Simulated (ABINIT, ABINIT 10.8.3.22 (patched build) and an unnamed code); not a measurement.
# KI (Fm-3m): Bethe-Salpeter spectra with ABINIT

Wanted: excitons and ε₂ of KI (Fm-3m), with cost.

Main program and level: ABINIT 10.8.3.22 (patched build) and the unnamed code; PBE and many-body steps on it, plane waves.

### Step 1. Set-up

Symmetry: Fm-3m, No. 225, cubic system. Conventional cell: a = 7.066 Å, b = 7.066 Å, c = 7.066 Å, α = 90.00°, β = 90.00°, γ = 90.00°. Nearest to K lie 6 I at 3.53 Å. Nearest to I lie 6 K at 3.53 Å. Farther neighbours and most contacts between anions are not listed.

The cell and positions come from the Crystallography Open Database and are kept as given unless a step says otherwise. Spin-orbit coupling is left out unless a step names it.

### Step 2. Empty states on the mesh, 2×2×2 mesh, 55 bands

This step: ABINIT 10.8.3.22 (patched build); DFT, PBE, plane waves, norm-conserving pseudopotentials.

The sums over transitions need many empty states on a uniform mesh; this step solves for them.

run.abi

```
acell 3*1.0 Angstrom
rprim 
  0.000000000000 3.532775000000 3.532775000000
  3.532775000000 0.000000000000 3.532775000000
  3.532775000000 3.532775000000 -0.000000000000
ntypat 2
znucl 19 53
natom 2
typat 1 2
xred 
  0.000000000000 0.000000000000 0.000000000000
  0.500000000000 0.500000000000 0.500000000000
pp_dirpath "pseudos"
pseudos "K.upf, I.upf"
ecut 33
ngkpt 2 2 2
nshiftk 1
shiftk 0 0 0
kptopt 1
chksymbreak 0
iscf -2
irdden 1
istwfk *1
nband 55
nbdbuf 4
tolwfr 1e-09
nstep 60
prtvol 0
indata_prefix "in"
outdata_prefix "out"
tmpdata_prefix "tmp"
```

Run with:

```console
abinit run.abi > log
```

Numbers of over 12 decimals in the logs are rounded to 6 here.

Output:

```text
.Version 10.8.3.22 of ABINIT. v10.8.2 released Aug 2026.

 Symmetries : space group Fm -3 m (#225); Bravais cF (face-center cubic)
[... echo of the input left out ...]
== DATASET  1 ==================================================================
-   mpi_nproc: 1, omp_nthreads: -1 (-1 if OMP is not activated)

--- !DatasetInfo
iteration_state: {dtset: 1, }
dimensions: {natom: 2, nkpt: 3, mband: 55, nsppol: 1, nspinor: 1, nspden: 1, mpw: 5434, }
cutoff_energies: {ecut:  33.0, pawecutdg:  -1.0, }
[...]
0.83167    0.83167    0.83167    0.93888    1.01370    1.01370    1.01370    1.05617
   1.06846    1.06846    1.06846    1.13393    1.13393    1.13393    1.14093    1.14093
   1.14093    1.17430    1.17430    1.17430    1.17557    1.20044    1.20124
 prteigrs : prtvol=0 or 1, do not print more k-points.

== END DATASET(S) ==============================================================
================================================================================

 -outvars: echo values of variables after computation  --------
            nband          55
             nkpt           3
          spgroup         225
 [... the other variables as echoed above ...]

 Calculation completed.
```

Elapsed: 20 s, on 1 MPI rank of Arm Neoverse V2, shared host; peak memory 0.08 GiB.

This step gave:

| Item | Value |
| --- | --- |
| gap | 3.962 eV |
| k of the valence top | 0, 0, 0 |
| k of the conduction bottom | 0, 0, 0 |
| least direct gap | 3.962 eV |
| k points computed | 3 |
| lowest point of the top converged band, above the valence top | 31.84 eV |

On this mesh the gap is 3.962 eV.

The density comes from a self-consistent run that is not shown.

### Step 3. Screening, 2×2×2 mesh, 51 bands, screening to 98 eV

The RPA dielectric matrix is built and inverted for each q.

This step: RPA screening on PBE, plane waves, norm-conserving pseudopotentials.

run.abi: that of step 2 with these lines changed.

```diff
@@ -20,10 +20,11 @@
 chksymbreak 0
-iscf -2
-irdden 1
 istwfk *1
-nband 55
-nbdbuf 4
-tolwfr 1e-09
-nstep 60
-prtvol 0
+occopt 1
+irdwfk 1
+optdriver 3
+nband 51
+ecuteps 3.6
+inclvkb 2
+awtr 1
+symchi 1
 indata_prefix "in"
```

Run with:

```console
abinit run.abi > log
```

Output:

```text
.Version 10.8.3.22 of ABINIT. v10.8.2 released Aug 2026.

 Symmetries : space group Fm -3 m (#225); Bravais cF (face-center cubic)
[... echo of the input left out ...]
== DATASET  1 ==================================================================
-   mpi_nproc: 1, omp_nthreads: -1 (-1 if OMP is not activated)

--- !DatasetInfo
iteration_state: {dtset: 1, }
dimensions: {natom: 2, nkpt: 3, mband: 51, nsppol: 1, nspinor: 1, nspden: 1, mpw: 5434, }
cutoff_energies: {ecut:  33.0, pawecutdg:  -1.0, }
[...]
--------------------------------------------------------------------------------
[... chi0 elements left out ...]
 For q-point:  0.000010 0.000020 0.000030
  dielectric constant =   3.1980
  dielectric constant without local fields =   3.9037

  Average fulfillment of the sum rule on Im[epsilon] for q-point    1 :     61.56  [%]
[... wings left out ...]
  q-point number  2        q = ( 0.500000, 0.000000, 0.000000) [r.l.u.]
--------------------------------------------------------------------------------
[... chi0 elements left out ...]
  Average fulfillment of the sum rule on Im[epsilon] for q-point    2 :     72.08  [%]

 [... 1 further q-points ...]
```

Run time: 5.3 s. Hardware: 1 MPI rank; peak memory 0.21 GiB.

Numbers from this step:

* ε∞ with local fields, on this mesh, along the program's q direction: 3.198
* the same without local fields: 3.904
* plasma frequency: 15.82 eV
* plane waves in the screening matrix: 181

Local fields lower ε∞ by 18 %. On a Γ-centred mesh this coarse the value itself is usually too large, while a short band sum pulls it down.

### Step 4. Self-energy, 2×2×2 mesh, 51 bands, screening to 98 eV

The self-energy is evaluated for the states that the input lists, and the levels follow from it, in one-shot runs by the linearised quasiparticle equation.

This step: G0W0 on PBE, plane waves, norm-conserving pseudopotentials.

run.abi: that of step 3 with these lines changed.

```diff
@@ -23,8 +23,15 @@
 irdwfk 1
-optdriver 3
+optdriver 4
 nband 51
+gwcalctyp 0
+ecutsigx 33
+symsigma 1
+nkptgw 1
+kptgw 
+  0.0000000000 0.0000000000 0.0000000000
+bdgw 
+  6 12
 ecuteps 3.6
-inclvkb 2
-awtr 1
-symchi 1
+irdscr 1
+ppmodel 1
 indata_prefix "in"
```

Run with:

```console
abinit run.abi > log
```

Output:

```text
.Version 10.8.3.22 of ABINIT. v10.8.2 released Aug 2026.

 Symmetries : space group Fm -3 m (#225); Bravais cF (face-center cubic)
[... echo of the input left out ...]
== DATASET  1 ==================================================================
-   mpi_nproc: 1, omp_nthreads: -1 (-1 if OMP is not activated)

--- !DatasetInfo
iteration_state: {dtset: 1, }
dimensions: {natom: 2, nkpt: 3, mband: 51, nsppol: 1, nspinor: 1, nspden: 1, mpw: 5434, }
cutoff_energies: {ecut:  33.0, pawecutdg:  -1.0, }
[...]
10   6.624  -7.721  -3.357  -2.652   0.847  -0.181  -6.271   1.450   8.074
       11   6.624  -7.721  -3.357  -2.652   0.847  -0.181  -6.271   1.450   8.074
       12   6.624  -7.721  -3.357  -2.652   0.847  -0.181  -6.271   1.450   8.074

== END DATASET(S) ==============================================================
================================================================================

 -outvars: echo values of variables after computation  --------
           etotal      0.0000000000E+00
            nband          51
             nkpt           3
          spgroup         225
 [... the other variables as echoed above ...]

 Calculation completed.
```

It took 4 s on 1 MPI rank; peak memory 0.22 GiB.

This step gave:

```yaml
g0w0_gap_on_the_points_computed: 5.588 eV
starting_gap_on_the_mesh: 3.962 eV
k_of_the_valence_top: 0, 0, 0
k_of_the_conduction_bottom: 0, 0, 0
least_direct_g0w0_gap_on_the_computed_points: 5.588 eV
```

The gap on the mesh goes from 3.96 eV to 5.59 eV, a correction of +1.63 eV.

The gap opens by 1.626 eV; the next steps shift the empty bands rigidly by 1.626 eV.

### Step 5. Excitons

Optical absorption needs the electron-hole interaction, solved here in a basis of vertical transitions on the mesh.

This step: Bethe-Salpeter equation on PBE with a scissors shift, plane waves, norm-conserving pseudopotentials.

run.abi: that of step 4 with these lines changed.

```diff
@@ -23,15 +23,17 @@
 irdwfk 1
-optdriver 4
-nband 51
-gwcalctyp 0
-ecutsigx 33
-symsigma 1
-nkptgw 1
-kptgw 
-  0.0000000000 0.0000000000 0.0000000000
-bdgw 
-  6 12
+optdriver 99
+bs_calctype 1
+mbpt_sciss 1.626 eV
+bs_loband 6
+nband 14
+bs_exchange_term 1
+bs_coulomb_term 11
+bs_coupling 0
+bs_algorithm 1
+bs_freq_mesh 0 12 0.1 eV
+zcut 0.15 eV
 ecuteps 3.6
+ecutwfn 16.5
+inclvkb 2
 irdscr 1
-ppmodel 1
 indata_prefix "in"
```

Run with:

```console
abinit run.abi > log
```

Output:

```text
.Version 10.8.3.22 of ABINIT. v10.8.2 released Aug 2026.

 Symmetries : space group Fm -3 m (#225); Bravais cF (face-center cubic)
[... echo of the input left out ...]
== DATASET  1 ==================================================================
-   mpi_nproc: 1, omp_nthreads: -1 (-1 if OMP is not activated)

--- !DatasetInfo
iteration_state: {dtset: 1, }
dimensions: {natom: 2, nkpt: 3, mband: 14, nsppol: 1, nspinor: 1, nspden: 1, mpw: 1924, }
cutoff_energies: {ecut:  16.5, pawecutdg:  -1.0, }
electrons: {nelect:   1.60000000E+01, charge:   0.00000000E+00, occopt:   1.00000000E+00, tsmear:   1.00000000E-02, }

 Exciton: Calculation of dielectric properties by solving the Bethe-Salpeter equation
 in frequency domain and reciprocal space on a transitions basis set.
 Based on a program developed by L. Reining, V. Olevano, F. Sottile,
 S. Albrecht, and G. Onida. Incorporated in ABINIT by M. Giantomassi.

.Using double precision arithmetic ; gwpc =  8

[... cell and pseudopotentials left out ...]
--------------------------------------------------------------------------------

 ==== K-mesh for the wavefunctions ====
 Number of points in the irreducible wedge :     3
[... list of points left out ...]
 Together with 48 symmetry operations and time-reversal symmetry
 yields     8 points in the full Brillouin Zone.

 ==== Q-mesh for the screening function ====
 Number of points in the irreducible wedge :     3
[... list of points left out ...]
 Together with 48 symmetry operations and time-reversal symmetry
 yields     8 points in the full Brillouin Zone.

 vcoul_init : cutoff-mode = AUXILIARY_FUNCTION
 q-points for optical limit:   1
     1)      0.000010    0.000020    0.000030
 setmesh: FFT mesh size selected  =    25x   25x   25
          total number of points  =        15625

 ==== Fundamental parameters for the solution of the Bethe-Salpeter equation: ====
 Algorithm: Direct diagonalization.
 Dimension of the v, W matrices,  npweps  = 181
 Cutoff for the wavefunctions,    npwwfn  = 1917
 Number of k-points in the IBZ,   nkibz   = 3
 Highest empty band included,     nband   = 14
 === Spin UP ===
 Number of resonant transitions          144
 Lowest occupied state                   6
 Highest occupied state                  8
 Lowest unoccupied state                 9
 Highest unoccupied state                14
 Minimum frequency [eV]           Emin    =   0.00
 Maximum frequency [eV]           Emax    =  12.00
 Frequency step [eV]              dE      =   0.10
 Lorentzian broadening [eV]       eta     =   0.15
 RPA L0 with KS energies and KS wavefunctions
 Scissors operator energy [eV] =          1.63
 Local fields effects (v term) included
 Excitonic effects (W term) included
 Full W_GG' included
 W is read from an external SCR file
 Resonant-only calculation (Hermitian case)

 Calculating epsilon_Macro(q-->0,w), along the following directions:
 q = (  1.226886  0.000000  0.000000) [r.l.u.]
 q = (  0.000000  1.226886  0.000000) [r.l.u.]
 q = (  0.000000  0.000000  1.226886) [r.l.u.]
 q = (  0.000000  1.062515  1.062515) [r.l.u.]
 q = (  1.062515  0.000000  1.062515) [r.l.u.]
 q = (  1.062515  1.062515  0.000000) [r.l.u.]
 Number of electrons calculated from density =   15.9979; Expected =   16.0000
 average of density, n =  0.026884
 r_s =    2.0708
 omega_plasma =   15.8161 [eV]

. Writing resonant excitonic Hamiltonian on file out_BSR; file size=   0.00 [Gb].
 Direct diagonalization of the resonant excitonic Hamiltonian, Matrix size= 144
. Using LAPACK sequential version.
 Excitonic eigenvalues in eV up to n=   32
   4.31193   4.31892   4.31893   5.57842   5.62501   5.62512   5.72150   5.81475
   5.81487   6.02488   6.13699   6.23315   6.23319   6.26947   6.36839   6.36846
   6.40292   6.41115   6.45001   6.51191   6.53283   6.53312   6.62266   6.62279
   6.65846   6.70894   6.95945   7.01242   7.01275   7.01458   7.02135   7.02657

 First excitonic eigenvalue=    4.31 [eV]
 Last  excitonic eigenvalue=   11.07 [eV]

 GW  direct gap       5.59  0.00 [eV]
 EXC direct gap       4.31  0.00 [eV]
 EXC binding energy   1.28  0.00 [eV]

 Excitonic eigenvalues up to the GW energy gap [eV]
  1 (  4.31  0.00)
  2 (  4.32  0.00)
  3 (  4.32  0.00)
  4 (  5.58  0.00)

 Macroscopic dielectric function:
 omega [eV] <KS_RPA_nlf>  <GW_RPA_nlf>  <BSE>
   0.0000   3.4577   0.0000   2.9225   0.0000   3.3738   0.0000
   0.1000   3.4585   0.0024   2.9228   0.0011   3.3745   0.0022
   0.2000   3.4609   0.0048   2.9239   0.0021   3.3768   0.0045
   0.3000   3.4648   0.0072   2.9256   0.0032   3.3805   0.0068
   0.4000   3.4704   0.0096   2.9281   0.0042   3.3858   0.0091
   0.5000   3.4776   0.0121   2.9313   0.0053   3.3926   0.0115
   0.6000   3.4865   0.0147   2.9352   0.0064   3.4010   0.0139
   0.7000   3.4972   0.0173   2.9398   0.0075   3.4111   0.0164
   0.8000   3.5096   0.0201   2.9452   0.0087   3.4228   0.0190
   0.9000   3.5238   0.0229   2.9513   0.0098   3.4363   0.0216

 Writing KS-RPA macroscopic dielectric function without local fields to file: out_RPA_NLF_MDF
 Writing GW-RPA macroscopic dielectric function without local fields to file: out_GW_NLF_MDF
 Writing EXC Macroscopic dielectric function to file: out_EXC_MDF

== END DATASET(S) ==============================================================
================================================================================

 -outvars: echo values of variables after computation  --------
           etotal      0.0000000000E+00
            nband          14
             nkpt           3
          spgroup         225
 [... the other variables as echoed above ...]

 Calculation completed.
```

Elapsed: 3.8 s, on 1 MPI rank; peak memory 0.08 GiB.

Numbers from this step:

- direct gap of the transition levels: 5.588 eV
- transitions in the window: 144
- first strong exciton (over a fiftieth of the strongest listed): 4.312 eV
- lowest state: 4.312 eV
- binding of the lowest state below the direct gap: 1.276 eV
- Coulomb term of one mesh cell: 1.436 eV

The binding is 0.89 times the screened Coulomb term of one mesh cell (1.44 eV), so it is not shown settled.

The lowest state lies at 4.312 eV, 1.276 eV under the direct gap.

Lines within 3 meV are set at the lowest of them, and the highest group, which the list may cut short, is left out. Lines of the exciton spectrum (strongest = 100):

| position (eV) | lines merged | oscillator strength, relative |
| --- | --- | --- |
| 4.312 | 1 | 55 |
| 4.319 | 2 | 100 |
| 5.578 | 1 | 0.0 |
| 5.625 | 2 | 19 |
| 5.721 | 1 | 44 |
| 5.815 | 2 | 40 |
| 6.025 | 1 | 0.0 |
| 6.137 | 1 | 0.0 |
| 6.233 | 2 | 56 |
| 6.269 | 1 | 21 |

The ε₂ has structure finer than the step of the table below, so its rows give means over 0.5 eV, whole bins alone (the curve runs from 0 to 11.9 eV). Peaks (eV: height): BSE 4.30: 11.3, 5.80: 6.86, 6.20: 6.45, 7.30: 4.54, 7.80: 5.71, 9.30: 9.67; no electron-hole interaction 5.60: 6.45, 6.90: 7.12, 7.50: 11.0, 10.10: 11.5; Kohn-Sham, no shift 4.00: 6.12, 5.30: 7.44, 5.90: 10.8, 8.50: 11.6.

Mean over the three Cartesian directions of q; broadening 0.15 eV; transition window only. Limits: finite bands, cutoff and mesh; no spin-orbit coupling; coarse k mesh; exciton not shown settled in the k mesh. The ε₂ by photon energy; means over each step:

```
photon energy (eV)     BSE  no electron-hole interaction  Kohn-Sham, no shift
               0.5  0.0115                       0.00532               0.0122
               1.0  0.0246                        0.0110               0.0261
               1.5  0.0413                        0.0175               0.0439
               2.0  0.0656                        0.0253               0.0705
               2.5   0.107                        0.0355                0.118
               3.0   0.195                        0.0497                0.238
               3.5   0.479                        0.0717                0.941
               4.0    3.29                         0.111                 3.98
               4.5    5.62                         0.200                 1.04
               5.0    1.11                         0.585                 2.55
               5.5    3.50                          3.81                 5.60
               6.0    5.36                          1.43                 8.91
               6.5    3.90                          1.55                 5.23
               7.0    2.88                          5.30                 3.20
               7.5    3.83                          8.48                 1.72
               8.0    2.80                          6.10                 1.65
               8.5   0.912                          3.44                 7.18
               9.0    3.28                          2.33                 1.56
               9.5    5.34                          1.20                 1.14
              10.0    1.80                          6.61                0.717
              10.5    1.25                          2.59                0.188
              11.0   0.259                         0.987               0.0995
              11.5   0.123                          1.02               0.0660
```

### Step 6. Triplet (no exchange term)

run.abi: that of step 5 with these lines changed.

```diff
@@ -27,4 +27,4 @@
 bs_loband 6
-nband 14
-bs_exchange_term 1
+nband 12
+bs_exchange_term 0
 bs_coulomb_term 11
@@ -32,3 +32,3 @@
 bs_algorithm 1
-bs_freq_mesh 0 12 0.1 eV
+bs_freq_mesh 0 10 0.1 eV
 zcut 0.15 eV
```

Run with:

```console
abinit run.abi > log
```

Output:

```text
.Version 10.8.3.22 of ABINIT. v10.8.2 released Aug 2026.

 Symmetries : space group Fm -3 m (#225); Bravais cF (face-center cubic)
[... echo of the input left out ...]
== DATASET  1 ==================================================================
-   mpi_nproc: 1, omp_nthreads: -1 (-1 if OMP is not activated)

--- !DatasetInfo
iteration_state: {dtset: 1, }
dimensions: {natom: 2, nkpt: 3, mband: 12, nsppol: 1, nspinor: 1, nspden: 1, mpw: 1924, }
cutoff_energies: {ecut:  16.5, pawecutdg:  -1.0, }
electrons: {nelect:   1.60000000E+01, charge:   0.00000000E+00, occopt:   1.00000000E+00, tsmear:   1.00000000E-02, }

 Exciton: Calculation of dielectric properties by solving the Bethe-Salpeter equation
 in frequency domain and reciprocal space on a transitions basis set.
 Based on a program developed by L. Reining, V. Olevano, F. Sottile,
 S. Albrecht, and G. Onida. Incorporated in ABINIT by M. Giantomassi.

.Using double precision arithmetic ; gwpc =  8

[... cell and pseudopotentials left out ...]
--------------------------------------------------------------------------------

 ==== K-mesh for the wavefunctions ====
 Number of points in the irreducible wedge :     3
[... list of points left out ...]
 Together with 48 symmetry operations and time-reversal symmetry
 yields     8 points in the full Brillouin Zone.

 ==== Q-mesh for the screening function ====
 Number of points in the irreducible wedge :     3
[... list of points left out ...]
 Together with 48 symmetry operations and time-reversal symmetry
 yields     8 points in the full Brillouin Zone.

 vcoul_init : cutoff-mode = AUXILIARY_FUNCTION
 q-points for optical limit:   1
     1)      0.000010    0.000020    0.000030
 setmesh: FFT mesh size selected  =    25x   25x   25
[...]
average of density, n =  0.026884
 r_s =    2.0708
 omega_plasma =   15.8161 [eV]

. Writing resonant excitonic Hamiltonian on file out_BSR; file size=   0.00 [Gb].
 Direct diagonalization of the resonant excitonic Hamiltonian, Matrix size= 96
. Using LAPACK sequential version.
 Excitonic eigenvalues in eV up to n=   32
   4.21651   4.23040   4.23041   5.39860   5.43730   5.43732   5.48243   5.68005
   5.68017   6.01178   6.02557   6.13415   6.13418   6.19085   6.31275   6.31286
   6.34129   6.38016   6.41695   6.46762   6.49134   6.49136   6.55548   6.55549
   6.62274   6.65887   6.85250   6.85251   6.90598   6.92298   7.00061   7.00063

 First excitonic eigenvalue=    4.22 [eV]
 Last  excitonic eigenvalue=   10.18 [eV]

 GW  direct gap       5.59  0.00 [eV]
 EXC direct gap       4.22  0.00 [eV]
 EXC binding energy   1.37  0.00 [eV]

 Excitonic eigenvalues up to the GW energy gap [eV]
  1 (  4.22  0.00)
  2 (  4.23  0.00)
  3 (  4.23  0.00)
  4 (  5.40  0.00)
  5 (  5.44  0.00)
  6 (  5.44  0.00)
  7 (  5.48  0.00)

 Macroscopic dielectric function:
 omega [eV] <KS_RPA_nlf>  <GW_RPA_nlf>  <BSE>
   0.0000   3.3255   0.0000   2.8143   0.0000   3.5481   0.0000
   0.1000   3.3263   0.0023   2.8146   0.0010   3.5490   0.0029
   0.2000   3.3286   0.0046   2.8156   0.0020   3.5519   0.0058
[...]
0.8000   3.3758   0.0194   2.8362   0.0083   3.6111   0.0244
   0.9000   3.3896   0.0222   2.8421   0.0094   3.6285   0.0279

 Writing KS-RPA macroscopic dielectric function without local fields to file: out_RPA_NLF_MDF
 Writing GW-RPA macroscopic dielectric function without local fields to file: out_GW_NLF_MDF
 Writing EXC Macroscopic dielectric function to file: out_EXC_MDF

== END DATASET(S) ==============================================================
================================================================================

 -outvars: echo values of variables after computation  --------
           etotal      0.0000000000E+00
            nband          12
             nkpt           3
          spgroup         225
 [... the other variables as echoed above ...]

 Calculation completed.
```

It took 2.7 s on 1 MPI rank; peak memory 0.08 GiB.

The lowest triplet lies at 4.217 eV; without spin-orbit coupling triplets are dark, so no spectrum is read.

(Continued in part 2 of 3.)

[Paths, hosts, dates, memory and timing lines, banners, echoed tables and standing remarks are left out of the program output.]

[Logs are printed without paths, hosts, clocks, repeated set-up lines and the standing remarks that a program may print on its own settings, such as how far it seeks lower states.]

[Runs of the session that timed out or met a known fault of the program may be left out.]

[Hosts, paths, dates, database ids (printed as entryN), source tags and the programs' standing remarks are cut or masked in the printed files.]

[G0W0 gaps are taken among the corrected bands and points alone; a level outside them can change the order at an edge.]

[Where the unnamed code stands beside ABINIT at settings called matched, ABINIT's density can come from a denser mesh and the files from another edition; pairs whose starting gaps differed by over 0.03 eV were left out, so agreement reads better than it is.]
